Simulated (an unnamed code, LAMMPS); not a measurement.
# Hybrid functionals on glassy 65SiO2-8Al2O3-28SrO (mol %) (115 atoms)

Wanted: a ladder of functionals for glassy 65SiO2-8Al2O3-28SrO (mol %) (115 atoms) at one geometry.

Calculated with the unnamed code; Kohn-Sham DFT, PBE, PAW (set soft_2), plane waves.

### 1. Starting point

The cell holds 115 atoms: 26 Si, 6 Al, 11 Sr and 72 O. Cell: a = 11.766 Å, b = 11.766 Å, c = 11.766 Å, α = 90.0°, β = 90.0°, γ = 90.0°. 115 atoms (26 Si, 6 Al, 11 Sr, 72 O) placed at random at 2.97 g/cm³, melted at 4000 K for 10 ps at fixed volume with the Morse and Coulomb pair potential with partial charges (Pedone, Malavasi, Menziani, Cormack and Segre, J. Phys. Chem. B 110, 11780 (2006)). Quenched from 4000 K to 300 K at 20 K/ps and fixed volume, held 10 ps at zero pressure.

Before any run, some limits are plain. The quench rate of 20 K/ps is many orders above laboratory rates, so the cell is likely richer in defects and strain than a real sample. The network of bonds at the start is that of the classical potential that made the cell, and needn't be the one that DFT or experiment would give. The Brillouin zone is sampled at Γ only, in a cell whose shortest periodic width is 12 Å.

### 2. The classical run that made the cell

A classical potential makes the cell, at a small fraction of what the same run would cost in DFT.

This step: classical MD, Morse and Coulomb pair potential with partial charges (Pedone, Malavasi, Menziani, Cormack and Segre, J. Phys. Chem. B 110, 11780 (2006)) (LAMMPS 22 Jul 2025 - Update 4).

Contents of in.lmp:

```
# melt-quench of Si26Al6Sr11O72
units metal
atom_style charge
boundary p p p
region box block 0 11.8932 0 11.8932 0 11.8932
create_box 4 box
mass 1 28.0850   # Si
mass 2 26.9815   # Al
mass 3 87.6200   # Sr
mass 4 15.9990   # O
create_atoms 1 random 26 183269 NULL overlap 1.5 maxtry 2000
create_atoms 2 random 6 183276 NULL overlap 1.5 maxtry 2000
create_atoms 3 random 11 183283 NULL overlap 1.5 maxtry 2000
create_atoms 4 random 72 183290 NULL overlap 1.5 maxtry 2000
pair_style hybrid/overlay pedone 5.5 coul/long 8.0
pair_coeff * * coul/long
pair_coeff 1 4 pedone 0.340554 2.006700 2.100000 1   # Si-O
pair_coeff 2 4 pedone 0.361581 1.900442 2.164818 0.9   # Al-O
pair_coeff 3 4 pedone 0.019623 1.886000 3.328330 3   # Sr-O
pair_coeff 4 4 pedone 0.042395 1.379316 3.618701 22   # O-O
set type 1 charge 2.4
set type 2 charge 1.8
set type 3 charge 1.2
set type 4 charge -1.2
kspace_style pppm 1.0e-4
neigh_modify delay 0 every 1 check yes
thermo_style custom step time temp pe press density
thermo_modify norm yes
timestep 0.002
thermo 100
min_style cg
minimize 1e-4 1e-4 200 2000
reset_timestep 0
velocity all create 4000 183270 mom yes dist gaussian
# [... 11 lines left out ...]
fix md all nvt temp 4000 300 0.2
run 92500 post no
unfix md
thermo 1666
fix md all npt temp 300 300 0.2 iso 0 0 2
run 5000 post no
unfix md
write_dump all custom glass.dump id type xs ys zs modify sort id
```

On the command line:

```bash
$ lmp -in in.lmp -log none -nocite
```

Numbers of over 12 decimals in the logs are rounded to 6 here.

The program printed:

```text
LAMMPS (22 Jul 2025 - Update 4)
Created orthogonal box = (0 0 0) to (11.8932 11.8932 11.8932)
Created 26 atoms
Created 6 atoms
Created 11 atoms
Created 72 atoms
PPPM initialization ...
  G vector (1/distance) = 0.3742948
  grid = 12 12 12
  estimated relative force accuracy = 8.3667246e-05
   Step          Time           Temp          PotEng         Press         Density
         0   0              0             -2.1172807      719892.33      2.9689893
        82   0.164          0             -14.895398     -16486.144      2.9689893
Minimization stats:
  Stopping criterion = energy tolerance
[... 17 lines left out ...]
[... 1 line left out ...]
   Step          Time           Temp          PotEng         Press         Density
[... 12 lines left out ...]
   Step          Time           Temp          PotEng         Press         Density
[... 1 line left out ...]
     99960   199.92         306.39348     -15.079195      5272.6948      3.0885954
    101626   203.252        305.67949     -15.079222      11221.142      3.1098567
    103292   206.584        310.53174     -15.080358     -3398.6711      3.0464155
    103500   207            317.08932     -15.081948     -8542.4535      3.0660998
```

### 3. Plane-wave single point

This run is the reference for what follows, at a cutoff of 420 eV.

Contents of input.yaml:

```yaml
crystal:
  lattice:
    - [11.76629, 0.0, 0.0]
    - [0.0, 11.76629, 0.0]
    - [0.0, 0.0, 11.76629]
  atoms:
    - { symbol: Si, position: [0.37651, 0.83976, 0.31842] }
    - { symbol: Si, position: [0.01188, 0.71958, 0.92316] }
    - { symbol: Si, position: [0.36412, 0.26615, 0.25908] }
    - { symbol: Si, position: [0.52111, 0.42807, 0.53276] }
    - { symbol: Si, position: [0.16045, 0.52939, 0.03234] }
    - { symbol: Si, position: [0.75528, 0.4067, 0.43722] }
    - { symbol: Si, position: [0.10434, 0.82244, 0.28888] }
    - { symbol: Si, position: [0.89893, 0.60576, 0.53047] }
    - { symbol: Si, position: [0.70936, 0.59684, 0.25909] }
    - { symbol: Si, position: [0.27876, 0.12718, 0.47485] }
    - { symbol: Si, position: [0.75875, 0.61961, 0.88107] }
    - { symbol: Si, position: [0.00996, 0.0632, 0.87135] }
    - { symbol: Si, position: [0.54858, 0.68073, 0.44964] }
    - { symbol: Si, position: [0.27562, 0.968, 0.86022] }
    - { symbol: Si, position: [0.28043, 0.52728, 0.27692] }
    - { symbol: Si, position: [0.72013, 0.9479, 0.23095] }
    - { symbol: Si, position: [0.47876, 0.57635, 0.12736] }
    - { symbol: Si, position: [0.07011, 0.95986, 0.52217] }
    - { symbol: Si, position: [0.6305, 0.74965, 0.70063] }
    - { symbol: Si, position: [0.28975, 0.34427, 0.59773] }
    - { symbol: Si, position: [0.16281, 0.79279, 0.70659] }
    - { symbol: Si, position: [0.95143, 0.60971, 0.26522] }
    - { symbol: Si, position: [0.01113, 0.3685, 0.17125] }
    - { symbol: Si, position: [0.50956, 0.3647, 0.97335] }
    - { symbol: Si, position: [0.67031, 0.8188, 0.0243] }
    - { symbol: Si, position: [0.67452, 0.17347, 0.72952] }
    - { symbol: Al, position: [0.77308, 0.9632, 0.83029] }
    - { symbol: Al, position: [0.40242, 0.19074, 0.7742] }
    - { symbol: Al, position: [0.16811, 0.5751, 0.53813] }
    - { symbol: Al, position: [0.41086, 0.82321, 0.04307] }
    - { symbol: Al, position: [0.66143, 0.42514, 0.76649] }
    - { symbol: Al, position: [0.9637, 0.93542, 0.09178] }
    - { symbol: Sr, position: [0.57166, 0.11806, 0.43758] }
    - { symbol: Sr, position: [0.80523, 0.91096, 0.5489] }
    - { symbol: Sr, position: [0.51676, 0.09639, 0.01952] }
    - { symbol: Sr, position: [0.18545, 0.08718, 0.14506] }
    - { symbol: Sr, position: [0.9549, 0.26211, 0.60709] }
    - { symbol: Sr, position: [0.9278, 0.13839, 0.32831] }
    - { symbol: Sr, position: [0.40525, 0.88395, 0.59199] }
    - { symbol: Sr, position: [0.83691, 0.29424, 0.94443] }
    - { symbol: Sr, position: [0.69315, 0.27945, 0.20551] }
    - { symbol: Sr, position: [0.19366, 0.28403, 0.90176] }
    - { symbol: Sr, position: [0.39218, 0.56855, 0.81133] }
    - { symbol: O, position: [0.84289, 0.31184, 0.41369] }
    - { symbol: O, position: [0.49754, 0.27585, 0.28467] }
    - { symbol: O, position: [0.8249, 0.6296, 0.19856] }
    - { symbol: O, position: [0.14335, 0.02155, 0.86605] }
    - { symbol: O, position: [0.35012, 0.06885, 0.83079] }
    - { symbol: O, position: [0.57064, 0.45499, 0.65971] }
    - { symbol: O, position: [0.99058, 0.06713, 0.01643] }
    - { symbol: O, position: [0.64747, 0.66369, 0.35926] }
    - { symbol: O, position: [0.07252, 0.62775, 0.00169] }
    - { symbol: O, position: [0.42741, 0.27258, 0.90962] }
    - { symbol: O, position: [0.77438, 0.48921, 0.87972] }
    - { symbol: O, position: [0.39944, 0.95544, 0.38485] }
    - { symbol: O, position: [0.73372, 0.29389, 0.75673] }
    - { symbol: O, position: [0.03119, 0.71682, 0.24994] }
    - { symbol: O, position: [0.91408, 0.99395, 0.80969] }
    - { symbol: O, position: [0.66257, 0.06051, 0.17858] }
    - { symbol: O, position: [0.86156, 0.9635, 0.19526] }
    - { symbol: O, position: [0.7004, 0.86279, 0.73343] }
    - { symbol: O, position: [0.23717, 0.80355, 0.31401] }
    - { symbol: O, position: [0.71805, 0.11478, 0.61695] }
    - { symbol: O, position: [0.3032, 0.2826, 0.72093] }
    - { symbol: O, position: [0.09496, 0.74184, 0.8092] }
    - { symbol: O, position: [0.46258, 0.4509, 0.06901] }
    - { symbol: O, position: [0.73084, 0.47286, 0.31977] }
    - { symbol: O, position: [0.75786, 0.89736, 0.96265] }
    - { symbol: O, position: [0.30718, 0.39131, 0.28185] }
    - { symbol: O, position: [0.02586, 0.56739, 0.55926] }
    - { symbol: O, position: [0.9818, 0.05504, 0.52177] }
    - { symbol: O, position: [0.0554, 0.87964, 0.40931] }
    - { symbol: O, position: [0.5456, 0.87082, 0.00715] }
    - { symbol: O, position: [0.07906, 0.40592, 0.05524] }
    - { symbol: O, position: [0.55554, 0.44513, 0.87593] }
    - { symbol: O, position: [0.0753, 0.26588, 0.22524] }
    - { symbol: O, position: [0.54313, 0.19443, 0.72981] }
    - { symbol: O, position: [0.08341, 0.87913, 0.62828] }
    [... 31 atom lines left out ...]
    - { symbol: O, position: [0.31338, 0.91096, 0.97432] }
    - { symbol: O, position: [0.23483, 0.49346, 0.93053] }
    - { symbol: O, position: [0.3739, 0.111, 0.57094] }
    - { symbol: O, position: [0.69031, 0.64224, 0.76196] }
    - { symbol: O, position: [0.71063, 0.95667, 0.36282] }
    - { symbol: O, position: [0.40431, 0.5837, 0.24051] }
kpoints:
  mp_grid: { grid: [1, 1, 1] }
hamiltonian:
  xc: pbe
scf:
  occupations: { method: gaussian, width: 0.05 }
output:
  forces: true
  stress: true
  populations: true
  dos:
    method: { smearing: { sigma: 0.08 } }
    de: 0.1
    projected: { site_lists: { Al: [Al], O: [O], Si: [Si], Sr: [Sr] } }
  eigenvalues: true
  write_density: true
  write_potential: true
  volumetric_format: npy
```

On the command line:

```bash
$ dft run input.yaml --threads 4 --pin off --max-ram 8192MiB --backend cpu --events-out ev --progress --plain --runs-dir out
```

The program printed:

```text
Engine: dft, x86_64-unknown-linux-gnu
Pseudopotentials: kind: paw
Pseudopotential: Si, paw, valence charge 4, recommended cutoff 420 eV (normal), Si.paw
Pseudopotential: Al, paw, valence charge 3, recommended cutoff 420 eV (normal), Al.paw
Pseudopotential: Sr, paw, valence charge 10, recommended cutoff 420 eV (normal), Sr.paw
Pseudopotential: O, paw, valence charge 6, recommended cutoff 420 eV (normal), O.paw
Functional definition: PBE
  parameter kappa = 0.804
  parameter beta = 0.066725
  exchange = pbe_x(kappa = kappa, mu = beta*pi^2/3)
  correlation = pbe_c(beta = beta)
Crystal: 115 atoms, lattice volume = 1628.991 Å³
Basis set: ecut = 420 eV, 31799 PW (Γ), exchange–correlation on 160×160×160 points (8 copies of the dense FFT grid, shifted against one another)
Bands: 447, of which v1, the nominal top of the filled ones, is band 332 counted from 1 (331 counted from 0)
Symmetry: 1 space group operations
Space group: P1 (ITA 1), of the structure as read, at distance tolerance 1.2e-4 Å
k-points: 1
Non-local potential: Si, projectors of the file, l = 0: 2, l = 1: 2, l = 2: 2
Non-local potential: Al, projectors of the file, l = 0: 2, l = 1: 2, l = 2: 1
Non-local potential: Sr, projectors of the file, l = 0: 3, l = 1: 2, l = 2: 2
Non-local potential: O, projectors of the file, l = 0: 2, l = 1: 2, l = 2: 1
PAW form: soft (Blöchl's): semilocal exchange-correlation on the pseudo side does not see the compensation charge
PAW one-centre angular grid: Si, 110 points (default); XC on 64 Gauss nodes
PAW one-centre angular grid: Al, 110 points (default); XC on 64 Gauss nodes
PAW one-centre angular grid: Sr, 110 points (default); XC on 64 Gauss nodes
PAW one-centre angular grid: O, 110 points (default); XC on 64 Gauss nodes
Initial density: superposition of atomic densities (neutral atoms: chi_scale 0, normalization atom), corrected by the library's trained network
Initial wavefunctions: pseudopotential atomic-orbital guess
Functional: x = pbe(κ = 0.804, μ = 0.219515), c = pbe(β = 0.066725)
SCF iter   1: F=—  HF=-99734.621550 eV  |F-HF|=—  |Δ(HF+E_count)|=         —  Δρ=1.88e-3  dr2=8.27e-2  ethr=1.77e-3  ⟨swp⟩=7.0  Hψ=2305  notcnv=0  defer=100
preconditioner: auto → Resta (q_TF=auto, 2.349 Å⁻¹)  ε∞=3.3  [insulator: Δε(μ)=3.127 eV  Ē_g=15.352 eV  σ=0.050 eV  W_gap=1.00  n_scr=364 (ndim 8)  ℏωp=23.3 eV  f_vac=0.104  D(μ)=0.00/eV (n_scr^D=0)  ε∞_Penn≈3.3]
SCF iter   2: F=—  HF=-99734.636435 eV  |F-HF|=—  |Δ(HF+E_count)|=   1.49e-2  Δρ=9.98e-4  dr2=2.11e-2  ethr=1.25e-5  ⟨swp⟩=2.0  Hψ=734  notcnv=0  defer=100
SCF iter   3: F=—  HF=-99734.641731 eV  |F-HF|=—  |Δ(HF+E_count)|=   5.30e-3  Δρ=5.33e-4  dr2=5.42e-3  ethr=3.18e-6  ⟨swp⟩=2.0  Hψ=622  notcnv=0  defer=100
SCF iter   4: F=—  HF=-99734.641460 eV  |F-HF|=—  |Δ(HF+E_count)|=   2.71e-4  Δρ=1.43e-4  dr2=4.42e-4  ethr=8.17e-7  ⟨swp⟩=2.0  Hψ=622  notcnv=0  defer=100
SCF iter   5: F=—  HF=-99734.641628 eV  |F-HF|=—  |Δ(HF+E_count)|=   1.68e-4  Δρ=8.63e-5  dr2=1.08e-4  ethr=6.66e-8  ⟨swp⟩=2.0  Hψ=622  notcnv=0  defer=100
SCF iter   6: F=—  HF=-99734.641618 eV  |F-HF|=—  |Δ(HF+E_count)|=   9.36e-6  Δρ=3.27e-5  dr2=1.64e-5  ethr=1.63e-8  ⟨swp⟩=2.0  Hψ=656  notcnv=0  defer=100
SCF iter   7: F=—  HF=-99734.641982 eV  |F-HF|=—  |Δ(HF+E_count)|=   3.63e-4  Δρ=1.10e-5  dr2=1.96e-6  ethr=2.47e-9  ⟨swp⟩=2.0  Hψ=777  notcnv=0  defer=111
SCF iter   8: F=—  HF=-99734.641984 eV  |F-HF|=—  |Δ(HF+E_count)|=   2.05e-6  Δρ=7.83e-6  dr2=8.60e-7  ethr=2.95e-10  ⟨swp⟩=2.0  Hψ=656  notcnv=0  defer=111
SCF iter   9: F=-99734.641984 eV  HF=-99734.641984 eV  |F-HF|=3.30e-8  |Δ(HF+E_count)|=   9.59e-8  Δρ=1.89e-6  dr2=6.14e-8  ethr=1.51e-11  ⟨swp⟩=23.0  Hψ=4447  notcnv=0
SCF 1 converged in 9 iterations: F = -99734.641984 eV  dr2 = 6.14e-8
  greatest PAW one-centre occupation: 0.987 electrons in one spin orbital (limit 2), on the Sr atom at site 40 (counted from 0), in its partial waves of l = 0
SCF converged after 9 iterations
Free energy (F): -99734.641984 eV
Harris-Foulkes:  -99734.641984 eV  (|F-HF|=3.30e-8)
Internal energy: -99734.641984 eV  (E = F + TS)
E sigma→0 (E₀):  -99734.641984 eV
Fermi energy:    6.168852 eV
--- Per-component energies (eV) ---
  E_band       = -2915.524395
  E_kinetic    = 16877.988471
  E_local      = -42982.696757  (includes V_loc(G=0)·N_el)
  E_nonlocal   = 6376.974048
  E_hartree    = 15022.349015
  E_xc         = -8967.770922
  E_vxc        = -10049.601335  (∫ρ·V_xc dr)
  E_paw        = -57227.066157  (= ΣΔE_a)
  E_vpaw       = -3183.066298  (= ΣTr[D̂ρ^β])
  E_aug_tail   = 0.183657  (compensation charges beyond the density's cutoff)
  E_ewald      = -28834.603338
  E_smearing   = -0.000000  (= −TS)
  E_closure    = 0.000000  (closes the sum)
  Σ components = -99734.641984   (vs F -99734.641984, Δ=0.00e0)
--- Forces (eV/Å), atoms counted from 1 ---
  atom   1  Si    -1.72597870     1.04602737     0.37928181
  atom   2  Si    -1.37124321     0.77341565    -1.16835248
  atom   3  Si     0.65422504     1.59573062    -0.89939947
  atom   4  Si     3.79647167     3.39862891     1.26479429
  atom   5  Si    -1.73722715    -1.86071156     1.58705972
  atom   6  Si     1.75950199     4.15354164     1.20748709
  atom   7  Si     0.62632944     0.75024201     2.21994050
  atom   8  Si     0.42603197    -0.92203452    -1.75862440
  atom   9  Si    -1.28911940    -0.93500981     0.06273277
  atom  10  Si     0.89380888     3.16399830     1.65878946
  atom  11  Si     1.39243293     3.28896954    -0.21620629
  atom  12  Si     0.36662718     1.07167900     2.16410292
  atom  13  Si     0.95909923    -0.33053850    -0.65716566
  atom  14  Si    -4.69254787    -2.31111068    -0.56899046
[...]
atom 114  O      0.00763042     0.22012521     3.46602198
  atom 115  O     -0.65682163     0.31951363     2.09628042
  max |Σ_I F_I| component: 1.83e-4 eV/Å
--- Stress (GPa, compression-positive) ---
        4.784562       0.066140      -1.305706
        0.066139       3.835593      -1.792225
       -1.305707      -1.792227       3.981159
  P = ⅓ Tr σ = 4.2004 GPa (42.004 kbar)
--- Band table (eV) ---
  k-point 0: bands = ["-30.6827", "-29.6657", "-29.6001", "-29.3622", [... 431 levels ...], "13.6573", "13.6959", "13.7367", "13.7676", "13.8277", "13.8393", "13.8711", "13.9318", "13.9363", "13.9766", "13.9942", "14.0261"]
--- Löwdin populations: 115 sites ---
  site symbol       q [e]
     0     Si      2.3126
     1     Si      2.2224
     2     Si      2.3639
[...]
114      O      6.7995
  spilling = 0.013086 (of n_electrons = 664.000000)
```

Wall time 23 s (4 threads of Intel Xeon Platinum 8488C (Sapphire Rapids), shared host); peak memory 2.3 GiB.

The run gave:

```yaml
free_energy: -99734.6420 eV
free_energy_per_atom: -867.2578 eV/atom
scf_cycles: 9
pressure: 4.2 GPa
r_m_s_force_component: 1.281 eV/Å
longest_force: 5.454 eV/Å
fermi_energy: 6.169 eV
spacing_of_highest_filled_and_lowest_empty_level: 3.116 eV
spilling_of_the_projection: 0.01309
```

The r.m.s. force component of 1.3 eV/Å and the pressure of 4.2 GPa set the scale for the differences below.

[end of part 1 of 3]

[Logs are printed without paths, hosts, clocks, repeated set-up lines and the standing remarks that a program may print on its own settings, such as how far it seeks lower states.]

[Hosts, paths, dates, database ids (printed as entryN), source tags and the programs' standing remarks are cut or masked in the printed files.]
